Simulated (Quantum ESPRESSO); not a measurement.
## The (100) face of wurtzite AlN (24-atom slab): surface electronic structure

Wanted: the bands by layer, the work function or ionisation potential, and valence spectra of the (100) face of wurtzite AlN (24-atom slab).

Program: Quantum ESPRESSO 7.5. Level of theory: DFT, PBEsol, plane waves, ultrasoft GBRV pseudopotentials, scalar-relativistic. Results are calculated unless marked as measured.

### 1. The starting structure

The cell holds 24 atoms: 12 Al and 12 N. Cell: a = 3.113 Å, b = 4.981 Å, c = 27.378 Å, α = 90.0°, β = 90.0°, γ = 90.0°. It derives from AlN. How the cell was made: stoichiometric; both faces alike; atoms in the cell: 24. Regions: L1, 2 atoms (1 Al and 1 N); L2, 2 atoms (1 Al and 1 N); L3, 2 atoms (1 Al and 1 N); mid, 4 atoms (2 Al and 2 N); rest, 14 atoms (7 Al and 7 N). Vacuum lies along c.

### 2. Relaxing the atoms

Levels and vacuum steps follow bond lengths, so the atoms are relaxed first. 8 atoms are held to stand for the bulk.

The input, relax.in:

```
&control
  calculation = 'relax'
  prefix = 'pes'
  outdir = './tmp'
  pseudo_dir = './pp'
  tprnfor = .true.
  nstep = 45
  forc_conv_thr = 0.00117
/
&system
  ibrav = 0
  nat = 24
  ntyp = 2
  ecutwfc = 40.0
  ecutrho = 200.0
  occupations = 'smearing'
  nbnd = 66
  smearing = 'fd'
  degauss = 0.00147
/
&electrons
  conv_thr = 1.4e-07
  mixing_beta = 0.3
  electron_maxstep = 120
  mixing_mode = 'local-TF'
/
&ions
/
ATOMIC_SPECIES
Al 26.9815 al_pbesol_v1.uspp.F.UPF
N 14.0070 n_pbesol_v1.2.uspp.F.UPF
CELL_PARAMETERS angstrom
 3.113000000 0.000000000 0.000000000
 0.000000000 4.981000000 0.000000000
 0.000000000 0.000000000 27.378331104
ATOMIC_POSITIONS crystal
Al 1.000000000 0.500000000 0.762585967
N 1.000000000 0.120000000 0.762585967
Al 0.500000000 0.000000000 0.729762721
N 0.500000000 0.620000000 0.729762721
Al 0.500000000 0.500000000 0.664116229
N 0.500000000 0.120000000 0.664116229
Al 1.000000000 0.000000000 0.631292984
N 1.000000000 0.620000000 0.631292984
Al 1.000000000 0.500000000 0.565646492 0 0 0
N 1.000000000 0.120000000 0.565646492 0 0 0
Al 0.500000000 0.000000000 0.532823246 0 0 0
N 0.500000000 0.620000000 0.532823246 0 0 0
N 0.500000000 0.120000000 0.467176754 0 0 0
Al 0.500000000 0.500000000 0.467176754 0 0 0
Al 1.000000000 0.000000000 0.434353508 0 0 0
N 1.000000000 0.620000000 0.434353508 0 0 0
Al 1.000000000 0.500000000 0.368707016
N 1.000000000 0.120000000 0.368707016
N 0.500000000 0.620000000 0.335883771
Al 0.500000000 0.000000000 0.335883771
Al 0.500000000 0.500000000 0.270237279
N 0.500000000 0.120000000 0.270237279
Al 1.000000000 0.000000000 0.237414033
N 1.000000000 0.620000000 0.237414033
K_POINTS automatic
8 4 1 0 0 0
```

Run with:

```
OMP_NUM_THREADS=1 mpirun -n 4 pw.x -nk 4 -in relax.in > relax.out
```

Output:

```text
Program PWSCF v.7.5 starts

     This program is part of the open-source Quantum ESPRESSO suite
     for quantum simulation of materials; please cite
         "P. Giannozzi et al., J. Phys.:Condens. Matter 21 395502 (2009);
         "P. Giannozzi et al., J. Phys.:Condens. Matter 29 465901 (2017);
         "P. Giannozzi et al., J. Chem. Phys. 152 154105 (2020);
          URL
     in publications or presentations arising from this work. More details at

     Parallel version (MPI & OpenMP), running on       4 processor cores
     Number of MPI processes:                 4
     Threads/MPI process:                     1

     MPI processes distributed on     1 nodes
     238207 MiB available memory on the printing compute node when the environment starts

     Current dimensions of program PWSCF are:
     Max number of different atomic species (ntypx) = 10
     Max number of k-points (npk) =  40000
     Max angular momentum in pseudopotentials (lmaxx) =  4
     Message from routine setup:
     using ibrav=0 with symmetry is DISCOURAGED, use correct ibrav instead

     K-points division:     npool     =       4
     Subspace diagonalization in iterative solution of the eigenvalue problem:
     a serial algorithm will be used

     G-vector sticks info
     --------------------
     sticks:   dense  smooth     PW     G-vecs:    dense   smooth      PW
     Sum         877     703    217               136669    97919   16335

     Using Slab Decomposition

     bravais-lattice index     =            0
     lattice parameter (alat)  =       5.8827  a.u.
     unit-cell volume          =    2864.8325 (a.u.)^3
     number of atoms/cell      =           24
     number of atomic types    =            2
     number of electrons       =        96.00
     number of Kohn-Sham states=           66
     kinetic-energy cutoff     =      40.0000  Ry
     charge density cutoff     =     200.0000  Ry
     scf convergence threshold =      1.4E-07
     mixing beta               =       0.3000
     number of iterations used =            8  local-TF  mixing
     energy convergence thresh.=      1.0E-04
     force convergence thresh. =      1.2E-03
     Exchange-correlation= SLA  PW   PSX  PSC
                           (   1   4  10   8   0   0   0)
     nstep                     =           45

     celldm(1)=   5.882717  celldm(2)=   0.000000  celldm(3)=   0.000000
     celldm(4)=   0.000000  celldm(5)=   0.000000  celldm(6)=   0.000000

     crystal axes: (cart. coord. in units of alat)
               a(1) = (   1.000000   0.000000   0.000000 )
               a(2) = (   0.000000   1.600064   0.000000 )
               a(3) = (   0.000000   0.000000   8.794838 )

     reciprocal axes: (cart. coord. in units 2 pi/alat)
               b(1) = (  1.000000  0.000000  0.000000 )
               b(2) = (  0.000000  0.624975  0.000000 )
               b(3) = (  0.000000  0.000000  0.113703 )

     PseudoPot. # 1 for Al read from file:
     ./pp/al_pbesol_v1.uspp.F.UPF
     Pseudo is Ultrasoft + core correction, Zval =  3.0
     Generated by new atomic code, or converted to UPF format
     Using radial grid of  893 points,  3 beta functions with:
                l(1) =   0
                l(2) =   1
                l(3) =   2
     Q(r) pseudized with  8 coefficients,  rinner =    0.900   0.900   0.900
                                                       0.900   0.900

     PseudoPot. # 2 for N  read from file:
     ./pp/n_pbesol_v1.2.uspp.F.UPF
     Pseudo is Ultrasoft + core correction, Zval =  5.0
     Generated by new atomic code, or converted to UPF format
     Using radial grid of  729 points,  4 beta functions with:
                l(1) =   0
                l(2) =   0
                l(3) =   1
                l(4) =   1
     Q(r) pseudized with  8 coefficients,  rinner =    0.900   0.900   0.900

     atomic species   valence    mass     pseudopotential
     Al                3.00    26.98150     Al( 1.00)
     N                 5.00    14.00700     N ( 1.00)

      4 Sym. Ops. (no inversion) found ( 2 have fractional translation)

   Cartesian axes

     site n.     atom                  positions (alat units)
         1        Al     tau(   1) = (   1.0000000   0.8000321   6.7068201  )
         2        N      tau(   2) = (   1.0000000   0.1920077   6.7068201  )
         3        Al     tau(   3) = (   0.5000000   0.0000000   6.4181450  )
         4        N      tau(   4) = (   0.5000000   0.9920398   6.4181450  )
         5        Al     tau(   5) = (   0.5000000   0.8000321   5.8407947  )
         6        N      tau(   6) = (   0.5000000   0.1920077   5.8407947  )
         7        Al     tau(   7) = (   1.0000000   0.0000000   5.5521196  )
         8        N      tau(   8) = (   1.0000000   0.9920398   5.5521196  )
         9        Al     tau(   9) = (   1.0000000   0.8000321   4.9747693  )
        10        N      tau(  10) = (   1.0000000   0.1920077   4.9747693  )
        11        Al     tau(  11) = (   0.5000000   0.0000000   4.6860942  )
        12        N      tau(  12) = (   0.5000000   0.9920398   4.6860942  )
        13        N      tau(  13) = (   0.5000000   0.1920077   4.1087439  )
        14        Al     tau(  14) = (   0.5000000   0.8000321   4.1087439  )
        15        Al     tau(  15) = (   1.0000000   0.0000000   3.8200688  )
        16        N      tau(  16) = (   1.0000000   0.9920398   3.8200688  )
        17        Al     tau(  17) = (   1.0000000   0.8000321   3.2427185  )
        18        N      tau(  18) = (   1.0000000   0.1920077   3.2427185  )
        19        N      tau(  19) = (   0.5000000   0.9920398   2.9540434  )
        20        Al     tau(  20) = (   0.5000000   0.0000000   2.9540434  )
        21        Al     tau(  21) = (   0.5000000   0.8000321   2.3766931  )
        22        N      tau(  22) = (   0.5000000   0.1920077   2.3766931  )
        23        Al     tau(  23) = (   1.0000000   0.0000000   2.0880180  )
        24        N      tau(  24) = (   1.0000000   0.9920398   2.0880180  )

     number of k points=    15  Fermi-Dirac smearing, width (Ry)=  0.0015
                       cart. coord. in units 2pi/alat
        k(    1) = (   0.0000000   0.0000000   0.0000000), wk =   0.0625000
        k(    2) = (   0.0000000   0.1562437   0.0000000), wk =   0.1250000
        k(    3) = (   0.0000000  -0.3124875   0.0000000), wk =   0.0625000
        k(    4) = (   0.1250000   0.0000000   0.0000000), wk =   0.1250000
        k(    5) = (   0.1250000   0.1562437   0.0000000), wk =   0.2500000
        k(    6) = (   0.1250000  -0.3124875   0.0000000), wk =   0.1250000
[...]
total cpu time spent up to now is     2290.7 secs

     total energy              =    -323.32603036 Ry
     estimated scf accuracy    <       0.00000006 Ry

     iteration #  7     ecut=    40.00 Ry     beta= 0.30
     Davidson diagonalization with overlap
     ethr =  6.22E-11,  avg # of iterations =  2.0

     negative rho (up, down):  5.114E-04 0.000E+00

     total cpu time spent up to now is     2303.8 secs

     total energy              =    -323.32603036 Ry
     estimated scf accuracy    <       0.00000004 Ry

     iteration #  8     ecut=    40.00 Ry     beta= 0.30
     Davidson diagonalization with overlap
     ethr =  4.00E-11,  avg # of iterations =  2.0

     negative rho (up, down):  4.998E-04 0.000E+00

     total cpu time spent up to now is     2315.6 secs

     total energy              =    -323.32603039 Ry
     estimated scf accuracy    <          9.7E-09 Ry

     iteration #  9     ecut=    40.00 Ry     beta= 0.30
     Davidson diagonalization with overlap
     ethr =  1.01E-11,  avg # of iterations =  2.0

     negative rho (up, down):  4.982E-04 0.000E+00

     total cpu time spent up to now is     2327.6 secs

     total energy              =    -323.32603039 Ry
     estimated scf accuracy    <          3.7E-09 Ry

     iteration # 10     ecut=    40.00 Ry     beta= 0.30
     Davidson diagonalization with overlap
     ethr =  3.81E-12,  avg # of iterations =  1.0

     negative rho (up, down):  4.935E-04 0.000E+00

     total cpu time spent up to now is     2338.0 secs

     total energy              =    -323.32603039 Ry
     estimated scf accuracy    <          3.3E-09 Ry

     iteration # 11     ecut=    40.00 Ry     beta= 0.30
     Davidson diagonalization with overlap
     ethr =  3.43E-12,  avg # of iterations =  2.0

     negative rho (up, down):  4.935E-04 0.000E+00

     total cpu time spent up to now is     2348.5 secs

     End of self-consistent calculation

          k = 0.0000 0.0000 0.0000 ( 12173 PWs)   bands (ev):

[...]
k = 0.0000 0.1562 0.0000 ( 12209 PWs)   bands (ev):

[...]
k = 0.0000-0.3125 0.0000 ( 12182 PWs)   bands (ev):

[...]
k = 0.1250 0.0000 0.0000 ( 12218 PWs)   bands (ev):

[...]
k = 0.1250 0.1562 0.0000 ( 12224 PWs)   bands (ev):

[...]
k = 0.1250-0.3125 0.0000 ( 12192 PWs)   bands (ev):

[...]
k = 0.2500 0.0000 0.0000 ( 12274 PWs)   bands (ev):

[...]
k = 0.2500 0.1562 0.0000 ( 12245 PWs)   bands (ev):

[...]
10.0708  10.0797

          k = 0.2500-0.3125 0.0000 ( 12198 PWs)   bands (ev):

[...]
10.0512  10.0512

          k = 0.3750 0.0000 0.0000 ( 12252 PWs)   bands (ev):

[...]
9.7603  10.1332

          k = 0.3750 0.1562 0.0000 ( 12282 PWs)   bands (ev):

[...]
10.1279  10.3731

          k = 0.3750-0.3125 0.0000 ( 12214 PWs)   bands (ev):

[...]
10.4541  10.4541

          k =-0.5000 0.0000 0.0000 ( 12340 PWs)   bands (ev):

[...]
9.8945  10.0491

          k =-0.5000 0.1562 0.0000 ( 12272 PWs)   bands (ev):

[...]
10.4388  10.4456

          k =-0.5000-0.3125 0.0000 ( 12260 PWs)   bands (ev):

   -11.6414 -11.6414 -11.2838 -11.2838 -11.1700 -11.1700 -11.1101 -11.1101
   -10.9114 -10.9114 -10.0837 -10.0837  -4.0675  -4.0675  -3.9363  -3.9363
    -3.7436  -3.7436  -3.6313  -3.6313  -3.4290  -3.4290  -3.2057  -3.2057
    -1.1715  -1.1715  -1.0430  -1.0430  -0.5668  -0.5668  -0.3700  -0.3700
     0.0753   0.0753   0.3011   0.3011   0.3489   0.3489   0.5713   0.5713
     0.6025   0.6025   0.6839   0.6839   0.8290   0.8290   1.9652   1.9652
     5.9046   5.9046   7.0014   7.0014   7.1485   7.1485   7.5679   7.5679
     7.7068   7.7068   8.2063   8.2063   8.3715   8.3715   9.9149   9.9149
    10.7894  10.7908

     the Fermi energy is     3.2809 ev

!    total energy              =    -323.32603039 Ry
     estimated scf accuracy    <          1.1E-09 Ry
     smearing contrib. (-TS)   =       0.00000000 Ry
     internal energy E=F+TS    =    -323.32603039 Ry

     The total energy is F=E-TS. E is the sum of the following terms:
     one-electron contribution =   -3101.50626857 Ry
     hartree contribution      =    1593.32434639 Ry
     xc contribution           =    -117.22874815 Ry
     ewald contribution        =    1302.08463994 Ry

     convergence has been achieved in  11 iterations

     negative rho (up, down):  4.935E-04 0.000E+00

     Forces acting on atoms (cartesian axes, Ry/au):

[...]
atom   17 type  1   force =     0.00000000   -0.00029809    0.00036271
     atom   18 type  2   force =     0.00000000   -0.00039147   -0.00072790
     atom   19 type  2   force =     0.00000000    0.00019529    0.00029776
     atom   20 type  1   force =     0.00000000    0.00046404   -0.00119304
     atom   21 type  1   force =     0.00000000   -0.00037999    0.00170686
     atom   22 type  2   force =     0.00000000    0.00015960    0.00065700
     atom   23 type  1   force =     0.00000000   -0.00068709    0.00039315
     atom   24 type  2   force =    -0.00000000    0.00013355    0.00152497

     Total force =     0.004279     Total SCF correction =     0.000068
     Energy error            =      3.8E-05 Ry
     Gradient error          =      1.7E-03 Ry/Bohr

     number of scf cycles    =  13
     number of bfgs steps    =  12

     energy             old  =    -323.3259924805 Ry
     energy             new  =    -323.3260303906 Ry

     CASE: energy            _new < energy            _old

     new trust radius        =       0.0052973375 bohr
     new conv_thr            =       0.0000000014 Ry

ATOMIC_POSITIONS (crystal)
[...]
Al               1.0000000000        0.5000000000        0.5656464920    0   0   0
N                1.0000000000        0.1200000000        0.5656464920    0   0   0
Al               0.5000000000        0.0000000000        0.5328232460    0   0   0
N                0.5000000000        0.6200000000        0.5328232460    0   0   0
N                0.5000000000        0.1200000000        0.4671767540    0   0   0
Al               0.5000000000        0.5000000000        0.4671767540    0   0   0
Al               1.0000000000        0.0000000000        0.4343535080    0   0   0
N                1.0000000000        0.6200000000        0.4343535080    0   0   0
Al               1.0000000000        0.5045787245        0.3680309188
N                1.0000000000        0.1211156068        0.3685876795
N                0.5000000000        0.6201196078        0.3355196868
Al               0.5000000000        0.0000353773        0.3369449817
Al               0.5000000000        0.5089865047        0.2666596574
N                0.5000000000        0.1270239797        0.2696039863
Al               1.0000000000       -0.0229051742        0.2462195204
N                1.0000000000        0.6245155072        0.2380112740

     XML data file
     NEW-OLD atomic charge density approx. for the potential

     negative rho (up, down):  4.970E-04 0.000E+00

     total cpu time spent up to now is     2351.4 secs

     per-process dynamical memory:   204.6 Mb

     Self-consistent Calculation

     iteration #  1     ecut=    40.00 Ry     beta= 0.30
     Davidson diagonalization with overlap
     ethr =  1.00E-06,  avg # of iterations =  2.9

     Threshold (ethr) on eigenvalues was too large:
     Diagonalizing with lowered threshold

     Davidson diagonalization with overlap
     ethr =  1.49E-08,  avg # of iterations =  2.7

     negative rho (up, down):  4.999E-04 0.000E+00

     total cpu time spent up to now is     2377.5 secs

     total energy              =    -323.32606388 Ry
     estimated scf accuracy    <       0.00002015 Ry

     iteration #  2     ecut=    40.00 Ry     beta=
```

The job ended after 50 min (4 MPI ranks of Arm Neoverse N1, shared host; 3.3 h of CPU time).

Relaxation path:

```tsv
step	energy less that of the first step (eV)	largest force (eV/Å)
1	0.0000	2.5930
2	-0.4631	1.9765
3	-0.7462	1.2213
4	-0.8848	0.6561
5	-0.9121	0.3145
6	-0.9311	0.3105
7	-0.9385	0.2311
8	-0.9442	0.2031
9	-0.9468	0.2050
10	-0.9490	0.1926
11	-0.9504	0.1696
12	-0.9513	0.1652
13	-0.9518	0.1630
14	-0.9523	0.1617
15	-0.9527	0.1611
16	-0.9531	0.1612
17	-0.9533	0.1619
```

The atoms that moved most (Å):

```tsv
atom	dx	dy	dz	length
Al1	0.000	-0.117	-0.247	0.273
Al23	0.000	-0.117	0.247	0.273
Al3	0.000	0.044	0.087	0.097
Al21	0.000	0.044	-0.087	0.097
N4	0.000	0.033	0.013	0.036
N22	0.000	0.033	-0.013	0.036
N2	0.000	0.020	-0.028	0.035
N24	0.000	0.020	0.028	0.035
```

The relaxed structure:

```cif
data_structure
_symmetry_space_group_name_H-M 'P 1'
_symmetry_Int_Tables_number 1
_cell_length_a 3.1130
_cell_length_b 4.9810
_cell_length_c 27.3783
_cell_angle_alpha 90.000
_cell_angle_beta 90.000
_cell_angle_gamma 90.000
_cell_volume 424.52
loop_
_atom_site_label
_atom_site_type_symbol
_atom_site_fract_x
_atom_site_fract_y
_atom_site_fract_z
_atom_site_occupancy
Al1 Al 0.00000 0.47649 0.75356 1
N2 N 0.00000 0.12402 0.76156 1
Al3 Al 0.50000 0.00874 0.73293 1
N4 N 0.50000 0.62669 0.73022 1
Al5 Al 0.50000 0.50030 0.66303 1
N6 N 0.50000 0.12042 0.66426 1
Al7 Al 0.00000 0.00457 0.63187 1
N8 N 0.00000 0.62116 0.63143 1
Al9 Al 0.00000 0.50000 0.56565 1
N10 N 0.00000 0.12000 0.56565 1
Al11 Al 0.50000 0.00000 0.53282 1
N12 N 0.50000 0.62000 0.53282 1
N13 N 0.50000 0.12000 0.46718 1
Al14 Al 0.50000 0.50000 0.46718 1
Al15 Al 0.00000 0.00000 0.43435 1
N16 N 0.00000 0.62000 0.43435 1
Al17 Al 0.00000 0.50457 0.36813 1
N18 N 0.00000 0.12116 0.36857 1
N19 N 0.50000 0.62042 0.33574 1
Al20 Al 0.50000 0.00030 0.33697 1
Al21 Al 0.50000 0.50874 0.26707 1
N22 N 0.50000 0.12669 0.26978 1
Al23 Al 0.00000 0.97649 0.24644 1
N24 N 0.00000 0.62402 0.23844 1
```

A gap read on the k-mesh alone can miss the band edges.

Numbers from this step:

```yaml
free_energy: -4399.0762 eV
fermi_energy: 3.276 eV
gap_on_the_k_mesh: 2.790 eV
```

The relaxation ends 40 meV an atom lower, with a reported largest force of 0.16 eV/Å.

(Continued in part 2 of 5.)

[Logs are printed without paths, hosts, clocks, repeated set-up lines and the standing remarks that a program may print on its own settings, such as how far it seeks lower states.]

[Hosts, paths, dates, database ids (printed as entryN), source tags and the programs' standing remarks are cut or masked in the printed files.]

[Maps of the electrostatic potential energy from the unnamed code leave out the sawtooth potential of an applied field or a dipole correction, so their vacuum need not be flat; work functions include it.]
